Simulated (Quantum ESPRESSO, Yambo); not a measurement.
An input for Yambo 5.3.0 (LiTaO3 (R3c)):

```
optics
bss
bse
em1s
dipoles
rim_cut
RandQpts= 1000000
RandGvec= 1 RL
Chimod= "HARTREE"
BSKmod= "SEX"
BSEmod= "resonant"
BSSmod= "d"
BSENGexx= 30 Ry
BSENGBlk= 6 Ry
% BSEQptR
 3 | 3 |
%
% BSEBands
 27 | 40 |
%
% BEnRange
 0 | 9 | eV
%
% BDmRange
 0.1 | 0.1 | eV
%
BEnSteps= 181
% BLongDir
 1 | 0 | 0 |
%
% BndsRnXs
 1 | 106 |
%
NGsBlkXs= 6 Ry
% LongDrXs
 1 | 1 | 1 |
%
% KfnQP_E
 1.941 | 1.0 | 1.0 |
%
WRbsWF
```

```sh
OMP_NUM_THREADS=2 mpirun -n 2 yambo -F bse7.in -J bse7,bse3_W -C bse7 > bse7.log
```

The stored states that it reads are on a 4×4×4 mesh. Symmetry: R3c, No. 161, trigonal system. Conventional cell: a = 5.154 Å, b = 5.154 Å, c = 13.783 Å, α = 90.00°, β = 90.00°, γ = 120.00°. Nearest to Li lie 6 O at 2.04 to 2.31 Å. Nearest to Ta lie 6 O at 1.91 to 2.07 Å. O has 2 Ta at 1.91 to 2.07 Å and 2 Li at 2.04 to 2.31 Å nearest. Farther neighbours and most contacts between anions are not listed.

Question: Estimate wall time and host memory on 2 MPI ranks of Intel Xeon Platinum 8259CL at 2.50GHz (Skylake/Cascade Lake), shared host.

It took 4.9 min; on shared hardware allow 2.5 min to 9.8 min. Peak host memory was 0.96 GiB.

The kernel grows as the square of the matrix size, and full diagonalisation as its cube.

[Paths, hosts, dates, memory and timing lines, banners, echoed tables and standing remarks are left out of the program output.]

[Logs are printed without paths, hosts, clocks, repeated set-up lines and the standing remarks that a program may print on its own settings, such as how far it seeks lower states.]

[Runs of the session that timed out or met a known fault of the program may be left out.]

[Hosts, paths, dates, database ids (printed as entryN), source tags and the programs' standing remarks are cut or masked in the printed files.]

[This study's Quantum ESPRESSO runs used version 7.5.]
